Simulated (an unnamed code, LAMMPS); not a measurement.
# Glassy 53SiO2-26Al2O3-11ZnO-11CaO (mol %) (63 atoms): a short ab initio trajectory

Wanted: a short trajectory of glassy 53SiO2-26Al2O3-11ZnO-11CaO (mol %) (63 atoms) with its pair distributions.

Program: the unnamed code. Level of theory: Kohn-Sham DFT, PBE, PAW (set soft_2), plane waves. Results are calculated unless marked as measured.

## Step 1: The structure

The cell holds 63 atoms: 10 Si, 10 Al, 2 Zn, 2 Ca and 39 O. Its edges and angles: a = 9.234 Å, b = 9.234 Å, c = 9.234 Å, α = 90.0°, β = 90.0°, γ = 90.0°. 63 atoms (10 Si, 10 Al, 2 Zn, 2 Ca, 39 O) placed at random at 2.76 g/cm³, melted at 4000 K for 10 ps at fixed volume with the Morse and Coulomb pair potential with partial charges (Pedone, Malavasi, Menziani, Cormack and Segre, J. Phys. Chem. B 110, 11780 (2006)). Quenched from 4000 K to 300 K at 6 K/ps and fixed volume, held 10 ps at zero pressure.

Limits known from the start: The quench rate of 6 K/ps is orders of magnitude faster than experiment, which tends to freeze in extra defects. The starting topology of bonds comes from the classical model, and needn't be the one that DFT or experiment would give. The Brillouin zone is sampled at Γ only, in a cell whose shortest periodic width is 9 Å.

## Step 2: The classical run that made the cell

A classical potential makes the cell.

This step: classical MD, Morse and Coulomb pair potential with partial charges (Pedone, Malavasi, Menziani, Cormack and Segre, J. Phys. Chem. B 110, 11780 (2006)) (LAMMPS 22 Jul 2025 - Update 4).

Input file in.lmp:

```
# melt-quench of Si10Al10Zn2Ca2O39
units metal
atom_style charge
boundary p p p
region box block 0 9.4114 0 9.4114 0 9.4114
create_box 5 box
mass 1 28.0850   # Si
mass 2 26.9815   # Al
mass 3 65.3800   # Zn
mass 4 40.0780   # Ca
mass 5 15.9990   # O
create_atoms 1 random 10 138068 NULL overlap 1.5 maxtry 2000
create_atoms 2 random 10 138075 NULL overlap 1.5 maxtry 2000
create_atoms 3 random 2 138082 NULL overlap 1.5 maxtry 2000
create_atoms 4 random 2 138089 NULL overlap 1.5 maxtry 2000
create_atoms 5 random 39 138096 NULL overlap 1.5 maxtry 2000
pair_style hybrid/overlay pedone 5.5 coul/long 8.0
pair_coeff * * coul/long
pair_coeff 1 5 pedone 0.340554 2.006700 2.100000 1   # Si-O
pair_coeff 2 5 pedone 0.361581 1.900442 2.164818 0.9   # Al-O
pair_coeff 3 5 pedone 0.001221 3.150679 2.851850 1   # Zn-O
pair_coeff 4 5 pedone 0.030211 2.241334 2.923245 5   # Ca-O
pair_coeff 5 5 pedone 0.042395 1.379316 3.618701 22   # O-O
set type 1 charge 2.4
set type 2 charge 1.8
set type 3 charge 1.2
set type 4 charge 1.2
set type 5 charge -1.2
kspace_style pppm 1.0e-4
neigh_modify delay 0 every 1 check yes
thermo_style custom step time temp pe press density
thermo_modify norm yes
timestep 0.002
thermo 100
# [... 15 lines left out ...]
fix md all nvt temp 4000 300 0.2
run 308333 post no
unfix md
thermo 1666
fix md all npt temp 300 300 0.2 iso 0 0 2
run 5000 post no
unfix md
write_dump all custom glass.dump id type xs ys zs modify sort id
```

Started as:

```console
lmp -in in.lmp -log none -nocite
```

Numbers of over 12 decimals in the logs are rounded to 6 here.

The program printed:

```text
LAMMPS (22 Jul 2025 - Update 4)
Created orthogonal box = (0 0 0) to (9.4114 9.4114 9.4114)
Created 10 atoms
Created 10 atoms
Created 2 atoms
Created 2 atoms
Created 39 atoms
PPPM initialization ...
  G vector (1/distance) = 0.37897018
  grid = 10 10 10
  estimated relative force accuracy = 6.7114904e-05
   Step          Time           Temp          PotEng         Press         Density
         0   0              0             -2.7694868      520380.39      2.7599808
        84   0.168          0             -14.626617     -50123.562      2.7599808
84 steps with 63 atoms
Minimization stats:
[... 18 lines left out ...]
[... 1 line left out ...]
5000 steps with 63 atoms
   Step          Time           Temp          PotEng         Press         Density
[... 12 lines left out ...]
308333 steps with 63 atoms
   Step          Time           Temp          PotEng         Press         Density
[... 1 line left out ...]
    314874   629.748        303.56372     -14.773124     -14831.672      2.8665253
    316540   633.08         329.17621     -14.781537     -9546.9688      2.8994878
    318206   636.412        304.48224     -14.775703      4019.6928      2.9351914
    319333   638.666        271.75504     -14.772419      5113.7469      2.9217147
5000 steps with 63 atoms
```

## Step 3: Dynamics at 900 K

Without a thermostat the total energy must stay constant, which tests forces and time step. The time step is 1.0 fs.

Input file input.yaml:

```yaml
crystal:
  lattice:
    - [9.23443, 0.0, 0.0]
    - [0.0, 9.23443, 0.0]
    - [0.0, 0.0, 9.23443]
  atoms:
    - { symbol: Si, position: [0.34369, 0.04343, 0.14582] }
    - { symbol: Si, position: [0.37259, 0.95577, 0.8183] }
    - { symbol: Si, position: [0.31883, 0.90271, 0.4377] }
    - { symbol: Si, position: [0.02418, 0.70117, 0.0926] }
    - { symbol: Si, position: [0.64204, 0.77648, 0.91545] }
    - { symbol: Si, position: [0.31893, 0.44485, 0.7671] }
    - { symbol: Si, position: [0.52547, 0.38602, 0.53303] }
    - { symbol: Si, position: [0.61174, 0.14757, 0.72893] }
    - { symbol: Si, position: [0.5916, 0.70619, 0.46505] }
    - { symbol: Si, position: [0.05725, 0.05144, 0.74011] }
    - { symbol: Al, position: [0.84397, 0.32319, 0.22146] }
    - { symbol: Al, position: [0.80057, 0.84886, 0.65227] }
    - { symbol: Al, position: [0.50396, 0.31972, 0.19675] }
    - { symbol: Al, position: [0.02407, 0.31811, 0.91861] }
    - { symbol: Al, position: [0.22032, 0.24494, 0.51026] }
    - { symbol: Al, position: [0.69625, 0.58017, 0.17816] }
    - { symbol: Al, position: [0.14338, 0.74442, 0.67073] }
    - { symbol: Al, position: [0.92292, 0.59078, 0.80842] }
    - { symbol: Al, position: [0.18073, 0.35786, 0.19001] }
    - { symbol: Al, position: [0.67719, 0.08894, 0.06538] }
    - { symbol: Zn, position: [0.0111, 0.07036, 0.10426] }
    - { symbol: Zn, position: [0.66152, 0.40989, 0.9143] }
    - { symbol: Ca, position: [0.025, 0.57398, 0.42349] }
    - { symbol: Ca, position: [0.37649, 0.68023, 0.11614] }
    - { symbol: O, position: [0.13979, 0.6029, 0.19636] }
    - { symbol: O, position: [0.55058, 0.55553, 0.53686] }
    - { symbol: O, position: [0.36149, 0.3563, 0.60685] }
    - { symbol: O, position: [0.99394, 0.6308, 0.64998] }
    - { symbol: O, position: [0.08717, 0.18623, 0.64047] }
    - { symbol: O, position: [0.22191, 0.15743, 0.15986] }
    - { symbol: O, position: [0.21378, 0.93588, 0.75247] }
    - { symbol: O, position: [0.03944, 0.66015, 0.92516] }
    - { symbol: O, position: [0.04774, 0.86565, 0.10239] }
    - { symbol: O, position: [0.67763, 0.38754, 0.12388] }
    - { symbol: O, position: [0.68464, 0.91399, 0.00594] }
    - { symbol: O, position: [0.97435, 0.91004, 0.68811] }
    - { symbol: O, position: [0.76632, 0.72586, 0.79922] }
    - { symbol: O, position: [0.19511, 0.80398, 0.49681] }
    - { symbol: O, position: [0.86334, 0.65016, 0.13404] }
    - { symbol: O, position: [0.34479, 0.95922, 0.99223] }
    - { symbol: O, position: [0.44225, 0.09728, 0.76708] }
    - { symbol: O, position: [0.35732, 0.39519, 0.12857] }
    - { symbol: O, position: [0.29052, 0.07122, 0.47407] }
    - { symbol: O, position: [0.1512, 0.3485, 0.37195] }
    - { symbol: O, position: [0.74298, 0.77695, 0.496] }
    - { symbol: O, position: [0.46665, 0.83578, 0.4927] }
    - { symbol: O, position: [0.66002, 0.18471, 0.89286] }
    - { symbol: O, position: [0.18767, 0.36247, 0.84586] }
    - { symbol: O, position: [0.47032, 0.44342, 0.84465] }
    - { symbol: O, position: [0.61494, 0.64339, 0.01635] }
    - { symbol: O, position: [0.70655, 0.01891, 0.68032] }
    - { symbol: O, position: [0.62584, 0.28431, 0.62941] }
    - { symbol: O, position: [0.5033, 0.12412, 0.15224] }
    - { symbol: O, position: [0.87107, 0.42375, 0.85604] }
    - { symbol: O, position: [0.58188, 0.66768, 0.3003] }
    - { symbol: O, position: [0.33402, 0.90993, 0.26408] }
    - { symbol: O, position: [0.014, 0.11824, 0.88489] }
    - { symbol: O, position: [0.01, 0.341, 0.10193] }
    - { symbol: O, position: [0.49672, 0.83162, 0.81996] }
    - { symbol: O, position: [0.81639, 0.44753, 0.34786] }
    - { symbol: O, position: [0.26723, 0.61073, 0.72777] }
    - { symbol: O, position: [0.81924, 0.14061, 0.17512] }
    - { symbol: O, position: [0.50144, 0.32927, 0.37365] }
kpoints:
  mp_grid: { grid: [1, 1, 1] }
hamiltonian:
  xc: pbe
scf:
  occupations: { method: fermi_dirac, width: 0.078 }
output:
  forces: true
md:
  timestep: 1.0
  n_steps: 200
  ensemble: nve
  temperature: 900
  initial_velocities: maxwell_boltzmann
  seed: 3054
```

Started as:

```console
dft run input.yaml --threads 4 --pin off --max-ram 8192MiB --backend cpu --events-out ev --progress --plain --runs-dir out
```

The program printed:

```text
Warning: md: disabling space-group detection — thermal motion breaks the input geometry's symmetry, so no spatial operation reduces the k-mesh or symmetrises the density; time reversal is kept, so that k and −k are solved as one point where they differ and the mesh holds both, and exact exchange and, on two spinor components, a DFT+U term hold to it where the run has them: [...]
Engine: dft, x86_64-unknown-linux-gnu
Pseudopotentials: kind: paw
Pseudopotential: Si, paw, valence charge 4, recommended cutoff 420 eV (normal), Si.paw
Pseudopotential: Al, paw, valence charge 3, recommended cutoff 420 eV (normal), Al.paw
Pseudopotential: Zn, paw, valence charge 12, recommended cutoff 420 eV (normal), Zn.paw
Pseudopotential: Ca, paw, valence charge 10, recommended cutoff 420 eV (normal), Ca.paw
Pseudopotential: O, paw, valence charge 6, recommended cutoff 420 eV (normal), O.paw
[... 5 lines on functional and potentials left out ...]
Crystal: 63 atoms, lattice volume = 787.463 Å³
Basis set: ecut = 420 eV, 15515 PW (Γ), exchange–correlation on 128×128×128 points (8 copies of the dense FFT grid, shifted against one another)
Bands: 237, of which v1, the nominal top of the filled ones, is band 174 counted from 1 (173 counted from 0)
Symmetry: 1 space group operations
k-points: 1
[... 11 lines on functional and potentials left out ...]
Initial density: superposition of atomic densities (neutral atoms: chi_scale 0, normalization atom), corrected by the library's trained network
Initial wavefunctions: pseudopotential atomic-orbital guess
Functional: x = pbe(κ = 0.804, μ = 0.219515), c = pbe(β = 0.066725)
SCF iter   1: F=—  HF=-44203.100700 eV  |F-HF|=—  |Δ(HF+E_count)|=         —  Δρ=2.60e-3  dr2=8.60e-2  ethr=1.77e-3  ⟨swp⟩=8.0  Hψ=1244  notcnv=0  defer=23
preconditioner: auto → Resta (q_TF=auto, 2.381 Å⁻¹)  ε∞=3.5  [insulator: Δε(μ)=3.601 eV  Ē_g=15.666 eV  σ=0.078 eV  W_gap=1.00  n_scr=178 (ndim 8)  ℏωp=24.5 eV  f_vac=0.117  D(μ)=0.00/eV (n_scr^D=0)  ε∞_Penn≈3.5]
SCF iter   2: F=—  HF=-44203.092866 eV  |F-HF|=—  |Δ(HF+E_count)|=   7.83e-3  Δρ=1.44e-3  dr2=2.04e-2  ethr=2.47e-5  ⟨swp⟩=2.0  Hψ=443  notcnv=0  defer=37
SCF iter   3: F=—  HF=-44203.091592 eV  |F-HF|=—  |Δ(HF+E_count)|=   1.27e-3  Δρ=6.07e-4  dr2=6.55e-3  ethr=5.86e-6  ⟨swp⟩=2.0  Hψ=307  notcnv=0  defer=37
SCF iter   4: F=—  HF=-44203.090913 eV  |F-HF|=—  |Δ(HF+E_count)|=   6.79e-4  Δρ=2.44e-4  dr2=5.81e-4  ethr=1.88e-6  ⟨swp⟩=2.0  Hψ=307  notcnv=0  defer=37
SCF iter   5: F=—  HF=-44203.090870 eV  |F-HF|=—  |Δ(HF+E_count)|=   4.29e-5  Δρ=1.45e-4  dr2=1.55e-4  ethr=1.67e-7  ⟨swp⟩=2.0  Hψ=307  notcnv=0  defer=37
SCF iter   6: F=—  HF=-44203.090913 eV  |F-HF|=—  |Δ(HF+E_count)|=   4.28e-5  Δρ=5.14e-5  dr2=2.06e-5  ethr=4.47e-8  ⟨swp⟩=2.0  Hψ=307  notcnv=0  defer=37
SCF iter   7: F=—  HF=-44203.092170 eV  |F-HF|=—  |Δ(HF+E_count)|=   1.26e-3  Δρ=2.45e-5  dr2=4.07e-6  ethr=5.91e-9  ⟨swp⟩=2.0  Hψ=411  notcnv=0  defer=54
SCF iter   8: F=—  HF=-44203.092171 eV  |F-HF|=—  |Δ(HF+E_count)|=   6.87e-7  Δρ=1.01e-5  dr2=8.89e-7  ethr=1.17e-9  ⟨swp⟩=2.0  Hψ=307  notcnv=0  defer=54
SCF iter   9: F=—  HF=-44203.092171 eV  |F-HF|=—  |Δ(HF+E_count)|=   5.96e-7  Δρ=4.33e-6  dr2=1.57e-7  ethr=2.56e-10  ⟨swp⟩=2.0  Hψ=307  notcnv=0  defer=54
SCF iter  10: F=-44203.092172 eV  HF=-44203.092172 eV  |F-HF|=7.13e-9  |Δ(HF+E_count)|=   6.48e-8  Δρ=1.73e-6  dr2=2.31e-8  ethr=1.81e-11  ⟨swp⟩=4.0  Hψ=715  notcnv=0
SCF 1 converged in 10 iterations: F = -44203.092172 eV  dr2 = 2.31e-8
  greatest PAW one-centre occupation: 0.995 electrons in one spin orbital (limit 2), on the Ca atom at site 22 (counted from 0), in its partial waves of l = 0
md step     0: t =     0.00 fs  T =   900.0 K  F+E_penalty+E_count = -44203.09217153 eV  E_kin = 7.212708 eV  conserved = -44195.87946359 eV  (10 SCF iters)
[... from here on, the SCF cycles and remarks between the steps are left out ...]
md step     1: t =     1.00 fs  T =   908.8 K  F+E_penalty+E_count = -44203.16383683 eV  E_kin = 7.283306 eV  conserved = -44195.88053092 eV  (9 SCF iters)
md step     2: t =     2.00 fs  T =   908.6 K  F+E_penalty+E_count = -44203.16204910 eV  E_kin = 7.281280 eV  conserved = -44195.88076882 eV  (9 SCF iters)
md step     3: t =     3.00 fs  T =   898.8 K  F+E_penalty+E_count = -44203.08313016 eV  E_kin = 7.203065 eV  conserved = -44195.88006517 eV  (9 SCF iters)
md step     4: t =     4.00 fs  T =   880.9 K  F+E_penalty+E_count = -44202.93786799 eV  E_kin = 7.059309 eV  conserved = -44195.87855858 eV  (9 SCF iters)
md step     5: t =     5.00 fs  T =   857.6 K  F+E_penalty+E_count = -44202.74938072 eV  E_kin = 6.872793 eV  conserved = -44195.87658782 eV  (5 SCF iters)
md step     6: t =     6.00 fs  T =   832.7 K  F+E_penalty+E_count = -44202.54789620 eV  E_kin = 6.673306 eV  conserved = -44195.87459039 eV  (4 SCF iters)
md step     7: t =     7.00 fs  T =   809.9 K  F+E_penalty+E_count = -44202.36396722 eV  E_kin = 6.490975 eV  conserved = -44195.87299264 eV  (4 SCF iters)
md step     8: t =     8.00 fs  T =   792.3 K  F+E_penalty+E_count = -44202.22180603 eV  E_kin = 6.349688 eV  conserved = -44195.87211757 eV  (3 SCF iters)
md step     9: t =     9.00 fs  T =   781.4 K  F+E_penalty+E_count = -44202.13427786 eV  E_kin = 6.262179 eV  conserved = -44195.87209900 eV  (3 SCF iters)
md step    10: t =    10.00 fs  T =   777.1 K  F+E_penalty+E_count = -44202.10080046 eV  E_kin = 6.227963 eV  conserved = -44195.87283728 eV  (9 SCF iters)
md step    11: t =    11.00 fs  T =   778.0 K  F+E_penalty+E_count = -44202.10884834 eV  E_kin = 6.234827 eV  conserved = -44195.87402171 eV  (4 SCF iters)
md step    12: t =    12.00 fs  T =   781.6 K  F+E_penalty+E_count = -44202.13876555 eV  E_kin = 6.263540 eV  conserved = -44195.87522526 eV  (4 SCF iters)
md step    13: t =    13.00 fs  T =   785.4 K  F+E_penalty+E_count = -44202.17037193 eV  E_kin = 6.294321 eV  conserved = -44195.87605140 eV  (4 SCF iters)
md step    14: t =    14.00 fs  T =   787.7 K  F+E_penalty+E_count = -44202.18909402 eV  E_kin = 6.312819 eV  conserved = -44195.87627469 eV  (4 SCF iters)
md step    15: t =    15.00 fs  T =   787.8 K  F+E_penalty+E_count = -44202.18948516 eV  E_kin = 6.313568 eV  conserved = -44195.87591735 eV  (4 SCF iters)
md step    16: t =    16.00 fs  T =   786.1 K  F+E_penalty+E_count = -44202.17502267 eV  E_kin = 6.299800 eV  conserved = -44195.87522294 eV  (4 SCF iters)
md step    17: t =    17.00 fs  T =   783.6 K  F+E_penalty+E_count = -44202.15450543 eV  E_kin = 6.279959 eV  conserved = -44195.87454628 eV  (4 SCF iters)
md step    18: t =    18.00 fs  T =   781.4 K  F+E_penalty+E_count = -44202.13671919 eV  E_kin = 6.262519 eV  conserved = -44195.87420058 eV  (4 SCF iters)
md step    19: t =    19.00 fs  T =   780.0 K  F+E_penalty+E_count = -44202.12571356 eV  E_kin = 6.251386 eV  conserved = -44195.87432715 eV  (4 SCF iters)
md step    20: t =    20.00 fs  T =   779.1 K  F+E_penalty+E_count = -44202.11864603 eV  E_kin = 6.243794 eV  conserved = -44195.87485161 eV  (8 SCF iters)
md step    21: t =    21.00 fs  T =   777.5 K  F+E_penalty+E_count = -44202.10685050 eV  E_kin = 6.231315 eV  conserved = -44195.87553552 eV  (5 SCF iters)
md step    22: t =    22.00 fs  T =   774.0 K  F+E_penalty+E_count = -44202.07933305 eV  E_kin = 6.203243 eV  conserved = -44195.87608984 eV  (4 SCF iters)
md step    23: t =    23.00 fs  T =   767.5 K  F+E_penalty+E_count = -44202.02706799 eV  E_kin = 6.150781 eV  conserved = -44195.87628721 eV  (4 SCF iters)
[...]
md step   193: t =   193.00 fs  T =   792.2 K  F+E_penalty+E_count = -44202.22127558 eV  E_kin = 6.348525 eV  conserved = -44195.87275031 eV  (4 SCF iters)
md step   194: t =   194.00 fs  T =   812.5 K  F+E_penalty+E_count = -44202.38526351 eV  E_kin = 6.511128 eV  conserved = -44195.87413544 eV  (4 SCF iters)
md step   195: t =   195.00 fs  T =   833.3 K  F+E_penalty+E_count = -44202.55370421 eV  E_kin = 6.678423 eV  conserved = -44195.87528146 eV  (4 SCF iters)
md step   196: t =   196.00 fs  T =   852.5 K  F+E_penalty+E_count = -44202.70830328 eV  E_kin = 6.832264 eV  conserved = -44195.87603940 eV  (4 SCF iters)
md step   197: t =   197.00 fs  T =   868.5 K  F+E_penalty+E_count = -44202.83664392 eV  E_kin = 6.960259 eV  conserved = -44195.87638529 eV  (3 SCF iters)
md step   198: t =   198.00 fs  T =   880.5 K  F+E_penalty+E_count = -44202.93274662 eV  E_kin = 7.056362 eV  conserved = -44195.87638483 eV  (4 SCF iters)
md step   199: t =   199.00 fs  T =   888.4 K  F+E_penalty+E_count = -44202.99622234 eV  E_kin = 7.120082 eV  conserved = -44195.87614007 eV  (4 SCF iters)
md step   200: t =   200.00 fs  T =   892.8 K  F+E_penalty+E_count = -44203.03080648 eV  E_kin = 7.155068 eV  conserved = -44195.87573837 eV  (8 SCF iters)
SCF converged after 8 iterations
Free energy (F): -44203.030806 eV
Harris-Foulkes:  -44203.030806 eV  (|F-HF|=7.19e-9)
Internal energy: -44203.030806 eV  (E = F + TS)
E sigma→0 (E₀):  -44203.030806 eV
Fermi energy:    6.158658 eV
--- Per-component energies (eV) ---
  E_band       = -1187.272374
  E_kinetic    = 8474.877786
  E_local      = -25207.027394  (includes V_loc(G=0)·N_el)
  E_nonlocal   = 3581.756104
  E_hartree    = 9659.170355
  E_xc         = -4411.133566
  E_vxc        = -4922.394296  (∫ρ·V_xc dr)
  E_paw        = -21382.590031  (= ΣΔE_a)
  E_vpaw       = -2432.922446  (= ΣTr[D̂ρ^β])
  E_aug_tail   = 0.098214  (compensation charges beyond the density's cutoff)
  E_ewald      = -14918.182274
  E_smearing   = -0.000000  (= −TS)
  E_closure    = -0.000000  (closes the sum)
  Σ components = -44203.030806   (vs F -44203.030806, Δ=0.00e0)
--- Forces (eV/Å), atoms counted from 1 ---
  atom   1  Si     3.91546232    -4.01274890    -1.51739167
  atom   2  Si     2.10307126     0.05090725     0.31008609
  atom   3  Si    -0.43450231     1.07350351    -2.36482046
  atom   4  Si    -0.18324258    -0.53270078     0.90056538
  atom   5  Si    -1.47213607     0.46402811    -0.70925303
  atom   6  Si    -1.58087461     0.84241274    -0.37983257
  atom   7  Si    -0.52684702    -2.43057279     4.00116455
  atom   8  Si     0.44093482    -0.41899846     1.75748672
  atom   9  Si     0.25579020     3.41634120    -0.23208565
  atom  10  Si     2.77125808     1.88846348    -0.79458325
  atom  11  Al    -1.59060921    -0.13798323    -0.22859185
  atom  12  Al    -2.46473352    -1.91561750    -0.76335605
  atom  13  Al     1.07184186    -1.06853632     0.60612913
  atom  14  Al     1.09044026     2.04671070     1.10703374
[...]
atom  62  O     -0.48989183    -0.76463338    -0.23385698
  atom  63  O     -0.72101986    -1.40232051    -1.94502180
  max |Σ_I F_I| component: 1.78e-4 eV/Å
--- MD trajectory: 200 steps, t = 0.0 → 200.0 fs ---
  final state: T = 892.8 K   F+E_penalty+E_count = -44203.03080648 eV   E_kin = 7.155068 eV
  conserved energy: peak-to-peak 1.085e-2 eV (1.722e-4 eV/atom) over 200.0 fs
```

It took 3 min on 4 threads of AMD EPYC 9R45, shared host; peak memory 1.1 GiB.

The program notes that it switched symmetry off.

The trajectory, sampled:

```tsv
time (fs)	T (K)	potential (meV/atom)	conserved (meV/atom)
0.0	900	0.0	0.00
13.0	785	14.6	0.05
27.0	714	23.7	0.09
40.0	694	26.3	0.07
53.0	748	19.5	0.10
67.0	737	20.9	0.14
80.0	856	5.7	0.09
93.0	896	0.5	0.05
107.0	824	9.8	0.05
120.0	752	19.0	0.09
133.0	683	27.8	0.11
147.0	740	20.5	0.10
160.0	730	21.8	0.13
173.0	747	19.6	0.13
187.0	798	13.1	0.11
200.0	893	1.0	0.06
```

Mean square displacement from the first frame to the last: Si 0.028 Å², Al 0.064 Å², Zn 0.12 Å², Ca 0.14 Å², O 0.11 Å².

The mean square displacement by time lag:

```tsv
time lag (fs)	Al (Å²)	Ca (Å²)	O (Å²)	Si (Å²)	Zn (Å²)
1.0	7.6e-5	4.6e-5	1.2e-4	7.5e-5	2.1e-5
5.0	0.00186	0.00114	0.00285	0.00183	5.2e-4
9.0	0.00577	0.00366	0.00865	0.00549	0.00167
17.0	0.0177	0.0126	0.0251	0.0151	0.00584
21.0	0.0243	0.0187	0.0338	0.0195	0.00876
25.0	0.0308	0.0258	0.0419	0.0231	0.0122
29.0	0.0367	0.0336	0.0496	0.0259	0.0159
34.0	0.0431	0.0443	0.0588	0.0289	0.0211
42.0	0.0516	0.0623	0.0733	0.0333	0.0300
46.0	0.0553	0.0715	0.0802	0.0353	0.0346
50.0	0.0587	0.0807	0.0866	0.0370	0.0393
54.0	0.0618	0.0899	0.0924	0.0383	0.0441
58.0	0.0647	0.0990	0.0977	0.0395	0.0489
67.0	0.0700	0.120	0.109	0.0423	0.0596
71.0	0.0718	0.130	0.115	0.0440	0.0643
75.0	0.0732	0.140	0.120	0.0459	0.0688
79.0	0.0745	0.150	0.126	0.0479	0.0732
83.0	0.0757	0.161	0.132	0.0498	0.0773
91.0	0.0785	0.184	0.142	0.0528	0.0845
95.0	0.0800	0.196	0.148	0.0542	0.0875
100.0	0.0819	0.211	0.154	0.0562	0.0907
```

Over the second half of 200 fs the temperature averages 774 K with swings of 49 K r.m.s. The conserved energy stays within 0.17 meV/atom, peak to peak. From first frame to last Ca has the largest mean square displacement, 0.14 Å² at the end; the farthest move is 0.67 Å. The run spans 0.20 ps, too short for its means to be equilibrium values.

(Part 1 of 2 ends here.)

[Logs are printed without paths, hosts, clocks, repeated set-up lines and the standing remarks that a program may print on its own settings, such as how far it seeks lower states.]

[Hosts, paths, dates, database ids (printed as entryN), source tags and the programs' standing remarks are cut or masked in the printed files.]
